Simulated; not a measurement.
# S_P (−1) in a 54-atom cell of BP (F-43m), part 2 of 2

One charge state (−1) of a substitutional impurity in BP (F-43m), run in a cell of 54 host atoms with 1 P taken out and 1 S put in.

Plane-wave PAW DFT, r2SCAN; relaxation and single points of a defect supercell at fixed charge in a uniform background.

So far: The structure; Relaxation, r2SCAN.

## (3) Single point on the relaxed structure

Level of this step: plane-wave PAW DFT, r2SCAN; single point of a charged defect supercell on the structure relaxed with r2SCAN; PAW set soft_1.

This run also reports how far each state near the gap is spread, and the spin density at the nuclei.

Contents of qm1_M2.point/input.yaml:

```yaml
crystal:
  checkpoint: "../qm1_M2.relax.run"
  host: checkpoint
total_charge: -1
basis:
  ecutwfc: 500
  xc_grid: 2
hamiltonian:
  xc: r2scan
  pseudopotentials: { kind: paw, paw: { folder: soft_1 } }
kpoints:
  mp_grid: { grid: [2, 2, 2], shift: [0.5, 0.5, 0.5] }
magnetization:
  spin_polarized: true
  initial_magnetization: 2
  spin_locking: { lock_magnetization: hard }
scf:
  occupations: { method: fixed }
  max_iter: 100
output:
  forces: true
  eigenvalues: true
  charged_corrections:
    epsilon: 9.31
    static_epsilon: 9.42
    defect_position: [0.25, 0.583333, 0.583333]
  eigenstates: { localisation: true }
  populations: true
  efg: {}
  band_densities: [{ bands: [v1, v1] }, { bands: [c1, c1] }]
  write_density: true
  write_potential: true
  volumetric_format: npy
checkpoint:
  read: "../qm1_M2.relax.run"
  write: "../qm1_M2.point.run"
  compress: false
  write_wavefunctions: false
  write_every: 100000
```

Command:

```
$ dft run input.yaml --threads 4 --pin off --max-ram 7536MiB --backend cpu --events-out ev --progress --plain --runs-dir out
```

Numbers of over 12 decimals in the logs are rounded to 6 here.

Log:

```text
[...]
Warning: at least one further symmetry operation maps every atom of the structure, as the run holds it, onto an atom to within 3.61e-5 (fractional), and is not used: no operation is sought that the atoms, as the run holds them, miss by more than 2.00e-5, [...]
[...]
crystal.checkpoint: the structure is that of <dir>, a `relax` run, at its step 12: its result, under r2scan at a charge of -1 e; 54 atoms read, 0 with a starting moment; crystal.structure_sha256 for this input is
[...]
Crystal: 54 atoms, lattice volume = 630.129 Å³
Basis set: ecut = 500 eV, 16049 PW (Γ), exchange–correlation on 144×144×144 points (8 copies of the dense FFT grid, shifted against one another)
Bands: 164, of which v1, the nominal top of the filled ones, is band 109 counted from 1 (108 counted from 0)
Symmetry: 1 space group operations
[...]
k-points: 4 of 8 (time reversal used)
[...]
Stability of the state it starts from, as read at its close in the collinear treatment: not read, because the mixer in use, unlike msr1, does not test its closes by its own steps (another_mixer); its run was given moments
Starting moments: Σ|m| = 2 μB on 54 of 54 sites; this step starts from the density that it was given
[...]
SCF iter   1: F=—  HF=-24883.900150 eV  |F-HF|=—  |Δ(HF+E_count)|=         —  Δρ=4.40e-7 (↑4.21e-7 ↓4.40e-7)  dr2=4.30e-9  dr2_τ=2.47e-11  dr2_m=1.33e-11  M=2.000 μB ∫|m|=2.044 μB  β_m=1.20  ethr=6.28e-12  ⟨swp⟩=3.4  Hψ=3102  notcnv=0
[...]
SCF iter   2: F=-24883.900150 eV  HF=-24883.900150 eV  |F-HF|=1.06e-9  |Δ(HF+E_count)|=  8.11e-10  Δρ=3.31e-7 (↑3.26e-7 ↓3.31e-7)  dr2=2.42e-9  dr2_τ=1.42e-11  dr2_m=1.84e-12  M=2.000 μB ∫|m|=2.044 μB  ethr=1.97e-12  ⟨swp⟩=7.9  Hψ=5879  notcnv=0
SCF 1 converged in 2 iterations: F = -24883.900150 eV  dr2 = 2.42e-9
[...]
this state was not tested for a lower state beside it, because the mixer in use, unlike msr1, does not test its closes by its own steps (another_mixer; see scf.mixing.algorithm and scf.lower_state_search)
SCF converged after 2 iterations
Magnetization: 2.0000 μB (110.0000 up, 108.0000 down)
Absolute magnetization: 2.0469 μB (∫|ρ↑−ρ↓|, with the PAW one-centre terms)
[...]
Per-site moments (μB) at R_I (Å): [(0.00663425, 0.808926), (0.00546147, 0.810348), (0.00883347, 0.808571), [... 51 left out ...]
Free energy (F): -24883.900150 eV
[...]
Internal energy: -24883.900150 eV  (E = F + TS)
E sigma→0 (E₀):  -24883.900150 eV
Fermi energy:    10.982551 (↑ 11.049638, ↓ 8.924536) eV
[...]
--- Forces (eV/Å), atoms counted from 1 ---
  atom   1  B      0.00164226     0.00143745     0.00132852
  atom   2  P      0.00017492    -0.00100736    -0.00078106
  [... 7 atoms left out ...]
  atom  10  S      0.00027309     0.00298124     0.00387805
  [... 3 atoms left out ...]
  atom  14  P      0.00028552     0.00011188    -0.00071702
  [... 2 atoms left out ...]
  atom  17  B      0.00116200     0.00376798     0.00365868
  [... 4 atoms left out ...]
  atom  22  P     -0.00092275    -0.00186719     0.00229924
  [... 3 atoms left out ...]
  atom  26  P     -0.00029169     0.00205639    -0.00184357
  [... 2 atoms left out ...]
  atom  29  B      0.00183268     0.00285777    -0.00121404
  [... 3 atoms left out ...]
  atom  33  B      0.00216770    -0.00134023     0.00293047
  [... 1 atom left out ...]
  atom  35  B     -0.00168035    -0.00208883    -0.00161486
  [... 12 atoms left out ...]
  atom  48  P     -0.00114406    -0.00354764    -0.00168950
  [... 3 atoms left out ...]
  atom  52  P     -0.00096437    -0.00198197    -0.00288094
  [... 2 atoms left out ...]
  max |Σ_I F_I| component: 5.97e-3 eV/Å
--- PAW observables at the nuclei: V_zz in 10²¹ V/m², potentials from the cell's mean, atoms counted from 1 ---
  [... 18 lines on atoms farther from the defect left out ...]
  atom  10  S  V_zz =    -8.711668   η = 0.0001   by run symmetry: allowed
            electrostatic potential = -1633.261059 V   contact ρ = 19869.207516 e/Å³   contact ρ_s (e/Å³): all electrons +4.588344, valence +4.491902
  [... 6 lines on atoms farther from the defect left out ...]
  atom  14  P  V_zz =    +0.613128   η = 0.4649   by run symmetry: allowed
[...]
atom  17  B  V_zz =    +1.070975   η = 0.1342   by run symmetry: allowed
[...]
atom  22  P  V_zz =    +0.613016   η = 0.4598   by run symmetry: allowed
[...]
atom  26  P  V_zz =    +0.613319   η = 0.4606   by run symmetry: allowed
[...]
atom  29  B  V_zz =    +1.068856   η = 0.1340   by run symmetry: allowed
[...]
atom  33  B  V_zz =    +1.068993   η = 0.1341   by run symmetry: allowed
[...]
atom  35  B  V_zz =    +0.811970   η = 0.0003   by run symmetry: allowed
[...]
atom  48  P  V_zz =    +0.612637   η = 0.4654   by run symmetry: allowed
[...]
atom  52  P  V_zz =    +0.612276   η = 0.4649   by run symmetry: allowed
[...]
--- Charged-cell corrections in eV (Makov–Payne, q = -1.000 e, ε = 9.310 of the electrons, 9.420 with the ions) ---
[...]
E_corr1          = +0.260537  (monopole, q²α_M/2εL)
  F Makov-Payne    = n/a  (the rows are of the electrons' constant alone; dft place-levels tells what screens the charge)
[...]
--- Band table (eV; the first three rows and the last of 8) ---
[...]
[... further k-points left out ...]
--- Löwdin populations: 54 sites ---
  site symbol       q [e]    m [muB]
     0      B      3.6522     0.0186
     1      P      4.3145     0.0161
  [... 7 atoms left out ...]
     9      S      5.4296     0.1455
  [... 3 atoms left out ...]
    13      P      4.3167     0.0183
  [... 2 atoms left out ...]
    16      B      3.5875     0.0499
  [... 4 atoms left out ...]
    21      P      4.3167     0.0183
  [... 3 atoms left out ...]
    25      P      4.3167     0.0183
  [... 2 atoms left out ...]
    28      B      3.5876     0.0498
  [... 3 atoms left out ...]
    32      B      3.5876     0.0498
  [... 1 atom left out ...]
    34      B      3.6714     0.4436
  [... 12 atoms left out ...]
    47      P      4.3168     0.0183
  [... 3 atoms left out ...]
    51      P      4.3168     0.0183
  [... 2 atoms left out ...]
  spilling = 0.009298 (of n_electrons = 218.000000)
--- Band densities, each state counted as filled ---
  window                                       electrons  max residual (eV)  cut levels
  bands: [v1, v1]                    1.000000 + 1.000000             1.2e-5           0
  bands: [c1, c1]                    1.000000 + 1.000000             1.6e-5           1
```

Wall time 68 s (4 threads of Arm Neoverse V1, shared host); peak memory 3 GiB; 4.4 min of CPU time.

From eigenstates.tsv, first k-point; energies on the run's zero. The participation number counts the atoms that a state is spread over, of 54; bands count from 0.

```
spin  band  energy (eV)  occupation  participation  largest share on  share
down   102        7.667        1.00           46.7                B5   0.03
down   103        7.984        1.00           51.6                B3   0.02
down   104        7.984        1.00           51.6               B45   0.02
down   105        8.218        1.00           53.5               S10   0.03
down   106        8.924        1.00           52.0               B21   0.02
down   107        8.925        1.00           52.0                B9   0.02
down   108       10.938        0.00           49.3               S10   0.04
down   109       11.026        0.00           53.3               S10   0.03
down   110       11.026        0.00           53.3               S10   0.03
down   111       11.200        0.00           40.3               B35   0.07
down   112       11.389        0.00           50.5               P52   0.03
  up   104        7.950        1.00           51.7                B3   0.02
  up   105        8.160        1.00           53.6               S10   0.02
  up   106        8.892        1.00           51.9               B25   0.02
  up   107        8.893        1.00           51.9                B9   0.02
  up   108       10.686        1.00           22.8               B35   0.16
  up   109       10.898        1.00           32.9               S10   0.09
  up   110       10.963        0.00           52.8               S10   0.03
  up   111       10.963        0.00           52.8               S10   0.03
  up   112       11.328        0.00           49.9               P52   0.03
  up   113       11.328        0.00           50.0               P22   0.03
  up   114       11.425        0.00           50.4               B35   0.03
```

Under r2SCAN at the first k-point of a 2×2×2 shifted mesh, the highest filled state is spin up, spread over 33 of 54 atoms, and the lowest empty one, 0.04 eV above it, is spin down, spread over 49 of 54 atoms.

Löwdin populations of the atoms near the centre, and their excess over far atoms of the same element, which can also hold differences between inequivalent host sites (the log counts sites from 0):

```
atom  distance from the centre (Å)  electrons  excess
 S10                          0.13      5.430       -
 B33                          1.98      3.588  -0.065
 B17                          1.99      3.587  -0.065
 B29                          2.00      3.588  -0.065
 B35                          2.19      3.671   0.019
 P14                          3.19      4.317   0.002
 P52                          3.19      4.317   0.002
 P26                          3.20      4.317   0.001
```

The largest moments in the atoms' spheres: B35 0.18, S10 0.08, B17 0.02, B33 0.02, B29 0.02, B53 0.02 μB.

Contact couplings A = (2/3) μ0 ge μB gN μN ρs / (2S h), for each element's most abundant magnetic isotope:

```
atom  isotope  distance from the centre (Å)  contact spin density (e/Å³)  A (MHz)
 S10      33S                          0.13                         4.59    116.8
 B35      11B                          2.19                        0.819     87.0
 P36      31P                          5.55                        0.306     41.0
 P46      31P                          3.22                        0.277     37.2
  P8      31P                          3.21                        0.276     37.1
  P4      31P                          3.22                        0.276     37.1
 P54      31P                          4.53                        0.233     31.3
 P24      31P                          4.54                        0.233     31.2
 P32      31P                          4.52                        0.233     31.2
 P30      31P                          5.55                        0.221     29.7
```

Spin density in the ac plane at fractional y = 0.583, through the centre, with atoms of P and S within 0.45 Å of it.

Values in e/Å³, 13 rows by 16 columns, each cell a mean:
```
 0.003  0.004  0.001  0.002  0.006  0.004  0.002  0.002  0.002  0.001  0.001  0.002  0.001  0.001  0.001  0.000
 0.004  0.002  0.003  0.009  0.001 -0.001  0.003  0.003  0.005  0.003  0.001  0.001  0.002  0.004  0.003  0.001
 0.005  0.005  0.003  0.011  0.021  0.004  0.007  0.009  0.004  0.002  0.002  0.002  0.002  0.003  0.002  0.000
 0.006  0.007  0.008  0.004  0.026  0.060  0.018  0.006  0.005  0.000  0.005  0.006  0.003  0.005  0.004  0.002
 0.006  0.004  0.008  0.037  0.014  0.030  0.053  0.013 -0.003  0.001  0.011  0.013  0.005  0.005  0.004  0.001
 0.007  0.012  0.025  0.033  0.031  0.021  0.008  0.018  0.011  0.002  0.008  0.010  0.005  0.003  0.003  0.001
 0.003  0.008  0.019  0.034  0.012  0.017  0.006  0.004  0.005  0.002  0.001  0.003  0.003  0.002  0.003  0.001
 0.002  0.003  0.007  0.012  0.009  0.004  0.007  0.006  0.003  0.002  0.007  0.007  0.003  0.002  0.001  0.002
 0.003  0.002  0.002  0.004  0.004  0.004  0.004  0.003  0.004  0.001  0.004  0.007  0.003  0.001  0.001  0.001
 0.001  0.001  0.002  0.002  0.001  0.003  0.002  0.001  0.001  0.001  0.001  0.001  0.001  0.001  0.001  0.000
 0.002  0.002  0.002  0.004  0.004  0.006  0.004  0.003  0.004  0.003  0.001  0.002  0.002  0.002  0.002  0.000
 0.003  0.003  0.003  0.005  0.006  0.005  0.003  0.002  0.002  0.001  0.003  0.006  0.004  0.002  0.001  0.001
 0.009  0.007  0.002  0.007  0.014  0.012  0.005  0.002  0.001  0.001  0.003  0.008  0.005  0.002  0.001  0.003
```
Columns run along a (9.6 Å), rows up along c (9.6 Å). Atoms in or near the plane, at fractional coordinates: P at (0.25, 0.25), S at (0.24, 0.58), P at (0.25, 0.92), P at (0.58, 0.25), P at (0.58, 0.59), P at (0.58, 0.92), P at (0.92, 0.25), P at (0.92, 0.58), P at (0.92, 0.92).

Electrostatic potential energy in the ac plane at fractional y = 0.583, through the centre, with atoms of P and S within 0.45 Å of it. With pseudopotentials it is smooth inside the atoms' cores, unlike the true potential.

Ten even steps from '_' (-40 eV) to '@' (11 eV), each cell a mean:
```
%%%%%%%%++..__::**%%%%%%%%++..__::**%%%%%%%%++..__::**
##@@@@@@**..____..##@@@@@@**..____::##@@@@@@**..____..
++%%@@@@%%==______==%%@@@@%%==______++%%@@@@%%==______
++%%@@@@@@%%++----++%%@@@@@@%%++::::++%%@@@@@@%%++::::
%%@@@@@@@@@@@@%%##%%@@@@@@@@@@@@%%##%%@@@@@@@@@@@@%%##
%%@@@@@@@@@@@@@@@@%%%%@@@@@@@@@@@@%%%%@@@@@@@@@@@@@@%%
**##%%@@@@@@@@@@@@%%##%%@@@@%%@@@@%%**##%%@@@@%%@@@@%%
****%%%%##**##%%@@%%%%%%%%##++++##%%##**%%%%##++++##%%
%%%%%%%%==..::==%%@@@@@@%%++..__::**%%%%%%%%++..__::**
##@@@@%%++..::..==%%@@@@@@**..____::##@@@@@@**..____::
++%%@@@@##::......**@@@@@@%%==______++%%@@@@%%==______
**%%@@@@@@##--::::**@@@@@@@@%%++----++%%@@@@@@%%++::::
%%@@@@@@@@@@%%####%%@@@@@@@@@@@@%%##%%@@@@@@@@@@@@%%##
%%@@@@@@@@@@@@@@%%%%@@@@@@@@@@@@@@%%%%@@@@@@@@@@@@@@%%
**##@@@@@@%%@@@@##**##@@@@@@%%@@@@%%**##@@@@@@%%@@@@%%
##**%%%%##++++##%%****%%%%##++++##%%##**%%%%##++++##%%
%%%%%%%%++..__::**%%%%%%%%++..__::**%%%%%%%%++..__::**
##@@@@@@**______::##@@@@@@**..____::##@@@@@@**..____::
++%%@@@@%%==______++%%@@@@%%==______++%%@@@@%%==______
**%%@@@@@@%%++::::++%%@@@@@@%%++::--**%%@@@@@@%%++::::
%%@@@@@@@@@@@@%%##%%@@@@@@@@@@@@%%##%%@@@@@@@@@@@@%%##
%%@@@@@@@@@@@@@@%%%%@@@@@@@@@@@@@@%%%%@@@@@@@@@@@@@@%%
**##@@@@@@%%@@@@%%**##@@@@@@@@@@@@%%**##@@@@@@@@@@@@%%
##**%%%%##++++##%%##**%%%%##++++##%%##**%%%%##++++##%%
```
Columns run along a (9.6 Å; values clipped at the 3rd and 97th percentile), rows up along c (9.6 Å). Atoms in or near the plane, at fractional coordinates: P at (0.25, 0.25), S at (0.24, 0.58), P at (0.25, 0.92), P at (0.58, 0.25), P at (0.58, 0.59), P at (0.58, 0.92), P at (0.92, 0.25), P at (0.92, 0.58), P at (0.92, 0.92).

Valence density in the ac plane at fractional y = 0.583, through the centre, with atoms of P and S within 0.45 Å of it. It is the smooth field of the valence electrons, not physical close to the nuclei.

Ten even steps from '_' (0.1 e/Å³) to '@' (1.1 e/Å³), each cell a mean:
```
++--==++##++--****++--==++##++--****++--==++##++--****
++--::--++++....++++--::--++++....++++--::--++++....++
==::....::==--::====::....::==--::====::....::==--::--
==::______::==****++::______::==****==::______::==****
++::________::==**++--..______::++**++::________::==**
==--..________::--==--::..____..::====--..______..--==
==--::::........::------::::::::----==----::::..::--==
========++**++--::::--==++++====++++========++====++++
++--==**@@@@%%%%++::::--++##++--++**++====++##++--****
++--::==%%%%==##%%==....--++++....++++--::--++==..::++
==::....==%%++++%%++..____::==--::====::....::==--::==
==::____..==%%@@@@**::______::==****==::______::==****
++::______..--**##++::________::==**++::________::++**
==--..______..--====::..______..::====--..______..--==
==----::::::::----==--::::::::::----==----::::..::----
========++====++++========++====++++========++====++==
==--==++##++--****++====++##++--****++--==++##++--++**
++--::--++++..::++++--::--++==..::++++--::--++==..::++
==::....::==--::====::....::==--::====::....::==--::==
==::______::==****==::______::==****==::______::==****
++::________::++**++::________::==**++::________::==**
==--..______..--====--..______..::====--..______..::==
==----::::::::----====--::::..::----==----::....::::--
========++====++++========++====++================++==
```
Columns run along a (9.6 Å), rows up along c (9.6 Å). Atoms in or near the plane, at fractional coordinates: P at (0.25, 0.25), S at (0.24, 0.58), P at (0.25, 0.92), P at (0.58, 0.25), P at (0.58, 0.59), P at (0.58, 0.92), P at (0.92, 0.25), P at (0.92, 0.58), P at (0.92, 0.92).

From the caveats of place-levels on the r2SCAN run of this state at a 2×2×2 shifted mesh, each cut to its opening words:

- charge −1 (2 μB): its moments are held at its close (magnetization.spin_locking), by a field of 0.067 eV a Bohr magneton, and its energy and levels are of the state that this [...]
- charge −1 (2 μB): filled levels lie above empty ones at the fixed electron count
- charge −1 (2 μB): flagged: stability check not made

## (4) What came out

```yaml
charge: −1
total_moment: 2.00 μB, locked in the input
energy_over_the_lowest_state_of_this_charge_uncorrected: 0.46 eV
energy_gained_in_the_first_finished_relaxation_of_this_state_as_set_up: 1.48 eV, from the randomly displaced start
largest_displacement_from_the_ideal_sites: 0.23 Å
neighbours_of_s10: B 1.95, B 1.95, B 1.95, B 2.32, P 3.11, P 3.11, P 3.11 Å
move_of_s10_off_its_site: 0.13 Å
highest_filled_state_at_the_first_k_point: spin up, spread over 33 of 54 atoms
lowest_empty_state_at_the_first_k_point: 0.04 eV above it, spin down, spread over 49 of 54 atoms
```

In words: At charge −1 the cell relaxes by 1.48 eV from its start (a figure that depends in part on that start) in its first finished relaxation; after the last one (r2SCAN) atoms stand up to 0.23 Å from the ideal sites; at the first k-point the highest filled state is spread over 33 of 54 atoms and the lowest empty one lies 0.04 eV above it. place-levels (r2SCAN) holds charge −1 at 0 μB (lowest) and 2 μB (0.50 eV over the lowest), and puts (0/−1) at 1.44 eV (with band filling) above the valence top, with a gap of 1.41 eV. Another run of this charge, with another spin or start, lies 0.46 eV lower under r2SCAN at a 2×2×2 shifted mesh, so this is not the ground state. The energy fell by 1.475 eV from the randomly displaced start; against the sites as typed, B35 ends farthest off, by 0.23 Å, once the mean shift is taken out. Under r2SCAN the spin or a carrier reads as spread out; as far as it is, those hyperfine couplings shrink as the cell grows and aren't those of a centre alone. What this leaves open: r2SCAN makes the gap too small and tends to spread out bound carriers.

[Logs are printed without paths, hosts, clocks, repeated set-up lines and the standing remarks that a program may print on its own settings, such as how far it seeks lower states.]

[Hosts, paths, dates, database ids (printed as entryN), source tags and the programs' standing remarks are cut or masked in the printed files.]

[A defect's name tells the site on which it was built; relaxed atoms can leave that site.]

[For some hosts the program warned that the k-mesh of the response run may be too coarse for force constants and the static dielectric constant; such warnings are not shown here.]
